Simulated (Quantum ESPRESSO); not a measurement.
# Grüneisen parameters and expansion of KBr (Fm-3m)

Wanted: mode Grüneisen parameters of KBr and a free-energy fit over volumes.

Experimental results on record:
- volume expansion coefficient 116.1 1e-6/K and heat capacity C_P per formula unit 52.3 J/mol/K near room temperature (given in “High-Throughput Prediction of Finite-Temperature Properties using the Quasi-Harmonic Approximation”, 2016, arXiv:1603.06924)
- volume expansion coefficient 117.6 1e-6/K near room temperature (given in “Descriptors for thermal expansion in solids”, 2017, arXiv:1701.03966)

Program: Quantum ESPRESSO 7.5. Level of theory: DFT PBE, scalar-relativistic, plane waves, GBRV ultrasoft pseudopotentials. Results are calculated unless marked as measured.

**1. The structure**

It takes space group Fm-3m (No. 225, cubic). The conventional cell has a = 6.600 Å, b = 6.600 Å, c = 6.600 Å, α = 90.00°, β = 90.00°, γ = 90.00°. Nearest to K lie 6 Br at 3.30 Å. Nearest to Br lie 6 K at 3.30 Å. Farther neighbours and most contacts between anions are not listed.

**2. A first coarse run**

Before spending time, one coarse run tells the gap and the pressure of the starting cell.

probe.in

```
&CONTROL
  calculation = 'scf'
  prefix      = 'x'
  outdir      = './tmp'
  pseudo_dir  = './pseudo'
  tprnfor     = .true.
  tstress     = .true.
  verbosity   = 'high'
/
&SYSTEM
  ibrav       = 0
  nat         = 2
  ntyp        = 2
  ecutwfc     = 40.0
  ecutrho     = 240.0
  occupations = 'smearing'
  smearing    = 'gaussian'
  degauss     = 0.01
/
&ELECTRONS
  conv_thr         = 1.0d-07
  mixing_beta      = 0.7
  electron_maxstep = 100
/
ATOMIC_SPECIES
 K      39.0983  K.upf
 Br     79.9040  Br.upf
CELL_PARAMETERS angstrom
     0.000000000    3.300000000    3.300000000
     3.300000000    0.000000000    3.300000000
     3.300000000    3.300000000    0.000000000
ATOMIC_POSITIONS crystal
 K      0.000000000   0.000000000   0.000000000
 Br     0.500000000   0.500000000   0.500000000
K_POINTS automatic
 6 6 6 0 0 0
```

Run with:

```bash
> OMP_NUM_THREADS=1 mpirun -n 4 pw.x -nk 4 -in probe.in > probe.out
```

Output:

```text
Program PWSCF v.7.5

     This program is part of the open-source Quantum ESPRESSO suite
     for quantum simulation of materials; please cite
         "P. Giannozzi et al., J. Phys.:Condens. Matter 21 395502 (2009);
         "P. Giannozzi et al., J. Phys.:Condens. Matter 29 465901 (2017);
         "P. Giannozzi et al., J. Chem. Phys. 152 154105 (2020);
     in publications or presentations arising from this work. More details at

     Message from routine setup:
     using ibrav=0 with symmetry is DISCOURAGED, use correct ibrav instead

     G-vector sticks info
     --------------------
     sticks:   dense  smooth     PW     G-vecs:    dense   smooth      PW
     Sum        1285     847    253                30467    16529    2733

     Using Slab Decomposition

     bravais-lattice index     =            0
     lattice parameter (alat)  =       8.8192  a.u.
     unit-cell volume          =     485.0298 (a.u.)^3
     number of atoms/cell      =            2
     number of atomic types    =            2
     number of electrons       =        16.00
     number of Kohn-Sham states=           12
     kinetic-energy cutoff     =      40.0000  Ry
     charge density cutoff     =     240.0000  Ry
     scf convergence threshold =      1.0E-07
     mixing beta               =       0.7000
     number of iterations used =            8  plain     mixing
     Exchange-correlation=  SLA  PW   PBX  PBC
                           (   1   4   3   4   0   0   0)

     celldm(1)=   8.819172  celldm(2)=   0.000000  celldm(3)=   0.000000
     celldm(4)=   0.000000  celldm(5)=   0.000000  celldm(6)=   0.000000

     crystal axes: (cart. coord. in units of alat)
               a(1) = (   0.000000   0.707107   0.707107 )
               a(2) = (   0.707107   0.000000   0.707107 )
               a(3) = (   0.707107   0.707107   0.000000 )

     reciprocal axes: (cart. coord. in units 2 pi/alat)
               b(1) = ( -0.707107  0.707107  0.707107 )
               b(2) = (  0.707107 -0.707107  0.707107 )
               b(3) = (  0.707107  0.707107 -0.707107 )

     PseudoPot. # 1 for K  read from file:
     ./pseudo/K.upf
     Pseudo is Ultrasoft + core correction, Zval =  9.0
     Using radial grid of  841 points,  6 beta functions with:
                l(1) =   0
                l(2) =   0
                l(3) =   1
                l(4) =   1
                l(5) =   2
                l(6) =   2
     Q(r) pseudized with  6 coefficients,  rinner =    1.500   1.500   1.500
                                                       1.500   1.500

     PseudoPot. # 2 for Br read from file:
     ./pseudo/Br.upf
     Pseudo is Ultrasoft + core correction, Zval =  7.0
     Using radial grid of  879 points,  6 beta functions with:
                l(1) =   0
                l(2) =   0
                l(3) =   1
                l(4) =   1
                l(5) =   2
                l(6) =   2
     Q(r) pseudized with  8 coefficients,  rinner =    1.100   1.100   1.100
                                                       1.100   1.100

     atomic species   valence    mass     pseudopotential
     K                 9.00    39.09830     K ( 1.00)
     Br                7.00    79.90400     Br( 1.00)

     48 Sym. Ops., with inversion, found

                                    s                        frac. trans.

      isym =  1     identity

 cryst.   s( 1) = (     1          0          0      )
                  (     0          1          0      )
                  (     0          0          1      )

 cart.    s( 1) = (  1.0000000 -0.0000000  0.0000000 )
                  ( -0.0000000  1.0000000  0.0000000 )
                  ( -0.0000000  0.0000000  1.0000000 )

      isym =  2     180 deg rotation - cart. axis [0,0,1]

 cryst.   s( 2) = (     0          1         -1      )
                  (     1          0         -1      )
                  (     0          0         -1      )

 cart.    s( 2) = ( -1.0000000  0.0000000  0.0000000 )
                  (  0.0000000 -1.0000000  0.0000000 )
                  (  0.0000000 -0.0000000  1.0000000 )

      isym =  3     180 deg rotation - cart. axis [0,1,0]

 cryst.   s( 3) = (     0         -1          1      )
                  (     0         -1          0      )
                  (     1         -1          0      )

 cart.    s( 3) = ( -1.0000000 -0.0000000 -0.0000000 )
                  (  0.0000000  1.0000000 -0.0000000 )
                  (  0.0000000  0.0000000 -1.0000000 )

      isym =  4     180 deg rotation - cart. axis [1,0,0]

 cryst.   s( 4) = (    -1          0          0      )
                  (    -1          0          1      )
                  (    -1          1          0      )

 cart.    s( 4) = (  1.0000000  0.0000000 -0.0000000 )
                  ( -0.0000000 -1.0000000 -0.0000000 )
                  ( -0.0000000 -0.0000000 -1.0000000 )

      isym =  5     180 deg rotation - cart. axis [1,1,0]

 cryst.   s( 5) = (    -1          0          1      )
[...]
cart.    s( 5) = ( -0.0000000  1.0000000 -0.0000000 )
[...]
isym =  6     180 deg rotation - cart. axis [1,-1,0]

 cryst.   s( 6) = (     0         -1          0      )
[...]
cart.    s( 6) = (  0.0000000 -1.0000000 -0.0000000 )
[...]
isym =  7      90 deg rotation - cart. axis [0,0,-1]

 cryst.   s( 7) = (     0          1          0      )
[...]
cart.    s( 7) = (  0.0000000  1.0000000  0.0000000 )
[...]
isym =  8      90 deg rotation - cart. axis [0,0,1]

 cryst.   s( 8) = (     1          0         -1      )
[...]
cart.    s( 8) = ( -0.0000000 -1.0000000  0.0000000 )
[...]
isym =  9     180 deg rotation - cart. axis [1,0,1]

 cryst.   s( 9) = (    -1          1          0      )
[...]
cart.    s( 9) = (  0.0000000  0.0000000  1.0000000 )
[...]
isym = 10     180 deg rotation - cart. axis [-1,0,1]

 cryst.   s(10) = (     0          0         -1      )
[...]
cart.    s(10) = ( -0.0000000  0.0000000 -1.0000000 )
[...]
isym = 11      90 deg rotation - cart. axis [0,1,0]

 cryst.   s(11) = (     0          0          1      )
[...]
cart.    s(11) = ( -0.0000000 -0.0000000  1.0000000 )
[...]
isym = 12      90 deg rotation - cart. axis [0,-1,0]

 cryst.   s(12) = (     1         -1          0      )
[...]
7.6862   9.3369  11.1705  11.1707

     occupation numbers
     1.0000   1.0000   1.0000   1.0000   1.0000   1.0000   1.0000   1.0000
     0.0000   0.0000   0.0000   0.0000

          k = 0.2357 0.0000-0.0000 (  2061 PWs)   bands (ev):

   -26.6889 -11.2416 -10.1688 -10.1688 -10.0854   0.6439   1.0106   1.0106
     6.3278   8.0842   9.3887   9.3894

     occupation numbers
     1.0000   1.0000   1.0000   1.0000   1.0000   1.0000   1.0000   1.0000
     0.0000   0.0000   0.0000   0.0000

          k = 0.3536 0.1179-0.1179 (  2059 PWs)   bands (ev):

   -26.6866 -11.2785 -10.1746 -10.1730 -10.0315   0.3018   0.8421   0.8913
     7.2701   7.9891  10.0809  10.1206

     occupation numbers
     1.0000   1.0000   1.0000   1.0000   1.0000   1.0000   1.0000   1.0000
     0.0000   0.0000   0.0000   0.0000

          k =-0.2357-0.4714 0.4714 (  2070 PWs)   bands (ev):

   -26.6848 -11.3160 -10.1824 -10.1734  -9.9755   0.0744   0.6819   0.7758
     7.8691   8.9094  10.3674  10.6626

     occupation numbers
     1.0000   1.0000   1.0000   1.0000   1.0000   1.0000   1.0000   1.0000
     0.0000   0.0000   0.0000   0.0000

          k =-0.1179-0.3536 0.3536 (  2071 PWs)   bands (ev):

   -26.6852 -11.3200 -10.1891 -10.1657  -9.9685   0.1093   0.7195   0.7731
     7.8580   8.8258  10.1373  10.1649

     occupation numbers
     1.0000   1.0000   1.0000   1.0000   1.0000   1.0000   1.0000   1.0000
     0.0000   0.0000   0.0000   0.0000

          k = 0.0000-0.2357 0.2357 (  2071 PWs)   bands (ev):

[...]
occupation numbers
[...]
k = 0.4714 0.0000-0.0000 (  2064 PWs)   bands (ev):

[...]
occupation numbers
[...]
k =-0.1179-0.5893 0.5893 (  2074 PWs)   bands (ev):

[...]
occupation numbers
[...]
k =-0.0000-0.4714 0.4714 (  2079 PWs)   bands (ev):

[...]
occupation numbers
[...]
k =-0.7071 0.0000 0.0000 (  2068 PWs)   bands (ev):

   -26.6836 -11.0982 -10.2506 -10.1958 -10.1958   0.2850   0.8121   0.8121
     6.9678   8.2978  10.4656  10.6028

     occupation numbers
     1.0000   1.0000   1.0000   1.0000   1.0000   1.0000   1.0000   1.0000
     0.0000   0.0000   0.0000   0.0000

          k =-0.2357-0.4714 0.7071 (  2071 PWs)   bands (ev):

   -26.6848 -11.2576 -10.1993 -10.1812 -10.0365   0.2331   0.7231   0.7536
     7.9432   8.1628   9.9680  10.8740

     occupation numbers
     1.0000   1.0000   1.0000   1.0000   1.0000   1.0000   1.0000   1.0000
     0.0000   0.0000   0.0000   0.0000

          k =-0.1179-0.3536 0.5893 (  2072 PWs)   bands (ev):

   -26.6839 -11.2457 -10.2089 -10.1956 -10.0327   0.2711   0.5697   0.7011
     8.3077   8.6894   9.6530  10.2591

     occupation numbers
     1.0000   1.0000   1.0000   1.0000   1.0000   1.0000   1.0000   1.0000
     0.0000   0.0000   0.0000   0.0000

          k =-0.7071 0.2357 0.0000 (  2090 PWs)   bands (ev):

   -26.6835 -11.1729 -10.2375 -10.2096 -10.0951   0.3905   0.6212   0.6494
     7.6981   9.0219   9.3954  10.3382

     occupation numbers
     1.0000   1.0000   1.0000   1.0000   1.0000   1.0000   1.0000   1.0000
     0.0000   0.0000   0.0000   0.0000

     the Fermi energy is     2.3856 ev

!    total energy              =    -104.09470394 Ry
     estimated scf accuracy    <       0.00000003 Ry
     smearing contrib. (-TS)   =      -0.00000000 Ry
     internal energy E=F+TS    =    -104.09470394 Ry

     The total energy is F=E-TS. E is the sum of the following terms:
     one-electron contribution =     -29.45890445 Ry
     hartree contribution      =      19.44825638 Ry
     xc contribution           =     -35.28618070 Ry
     ewald contribution        =     -58.79787518 Ry

     convergence has been achieved in   7 iterations

     Forces acting on atoms (cartesian axes, Ry/au):

     atom    1 type  1   force =     0.00000000   -0.00000000   -0.00000000
     atom    2 type  2   force =    -0.00000000    0.00000000    0.00000000
     The non-local contrib.  to forces
     atom    1 type  1   force =     0.00000000    0.00000000    0.00000000
     atom    2 type  2   force =     0.00000000   -0.00000000   -0.00000000
     The ionic contribution  to forces
     atom    1 type  1   force =     0.00000000    0.00000000    0.00000000
     atom    2 type  2   force =     0.00000000   -0.00000000    0.00000000
     The local contribution  to forces
     atom    1 type  1   force =     0.00000000    0.00000000    0.00000000
     atom    2 type  2   force =    -0.00000000   -0.00000000   -0.00000000
     The core correction contribution to forces
     atom    1 type  1   force =     0.00000000    0.00000000   -0.00000000
     atom    2 type  2   force =    -0.00000000    0.00000000   -0.00000000
     The Hubbard contrib.    to forces
     atom    1 type  1   force =     0.00000000    0.00000000    0.00000000
     atom    2 type  2   force =     0.00000000    0.00000000    0.00000000
     The SCF correction term to forces
     atom    1 type  1   force =     0.00000000   -0.00000000   -0.00000000
     atom    2 type  2   force =     0.00000000    0.00000000   -0.00000000

     Total force =     0.000000     Total SCF correction =     0.000000

     Computing stress (Cartesian axis) and pressure

          total   stress  (Ry/bohr**3)                   (kbar)     P=        1.49
   0.00001012  -0.00000000  -0.00000000            1.49       -0.00       -0.00
  -0.00000000   0.00001012  -0.00000000           -0.00        1.49       -0.00
  -0.00000000  -0.00000000   0.00001012           -0.00       -0.00        1.49

     kinetic stress (kbar)   5524.78      0.00      0.00
                                0.00   5524.78      0.00
                                0.00      0.00   5524.78

     local   stress (kbar)   -880.73     -0.00      0.00
                               -0.00   -880.73      0.00
                                0.00      0.00   -880.73

     nonloc. stress (kbar)    979.68     -0.00      0.00
                               -0.00    979.68     -0.00
                               -0.00     -0.00    979.68

     hartree stress (kbar)   1966.16     -0.00      0.00
                               -0.00   1966.16     -0.00
                                0.00     -0.00   1966.16

     exc-cor stress (kbar)   4714.56     -0.00      0.00
                               -0.00   4714.56      0.00
                                0.00      0.00   4714.56

     corecor stress (kbar)  -6358.68     -0.00     -0.00
                               -0.00  -6358.68     -0.00
                               -0.00     -0.00  -6358.68

     ewald   stress (kbar)  -5944.28      0.00      0.00
                                0.00  -5944.28      0.00
                                0.00      0.00  -5944.28

     hubbard stress (kbar)      0.00      0.00      0.00
                                0.00      0.00      0.00
                                0.00      0.00      0.00

     DFT-D   stress (kbar)      0.00      0.00      0.00
[...]
XDM     stress (kbar)      0.00      0.00      0.00
[...]
dft-nl  stress (kbar)      0.00      0.00      0.00
                                0.00      0.00      0.00
                                0.00      0.00      0.00

     TS-vdW  stress (kbar)      0.00      0.00      0.00
                                0.00      0.00      0.00
                                0.00      0.00      0.00

     MDB     stress (kbar)      0.00      0.00      0.00
                                0.00      0.00      0.00
                                0.00      0.00      0.00

     3D-RISM stress (kbar)      0.00      0.00      0.00
                                0.00      0.00      0.00
                                0.00      0.00      0.00

     Writing all to output data dir ./tmp/x.save/ :
     XML data file, charge density, pseudopotentials, collected wavefunctions

   JOB DONE.
```

Run time: 3.5 s. Hardware: 4 MPI ranks of Arm Neoverse V2, shared host; 14 s of CPU time.

This step gave:

```
volume per atom   : 35.94 Å³
pressure          : 0.149 GPa
gap on the k-mesh : 4.434 eV
```

The start is under 0.15 GPa at this level and looks like an insulator or semiconductor on this mesh.

(Part 1 of 8 ends here.)

[Logs are printed without paths, hosts, clocks, repeated set-up lines and the standing remarks that a program may print on its own settings, such as how far it seeks lower states.]

[Hosts, paths, dates, database ids (printed as entryN), source tags and the programs' standing remarks are cut or masked in the printed files.]

[A step with changed settings may run another functional than the one named; its input shows which.]

[Of the runs on displaced cells, only some may be shown.]
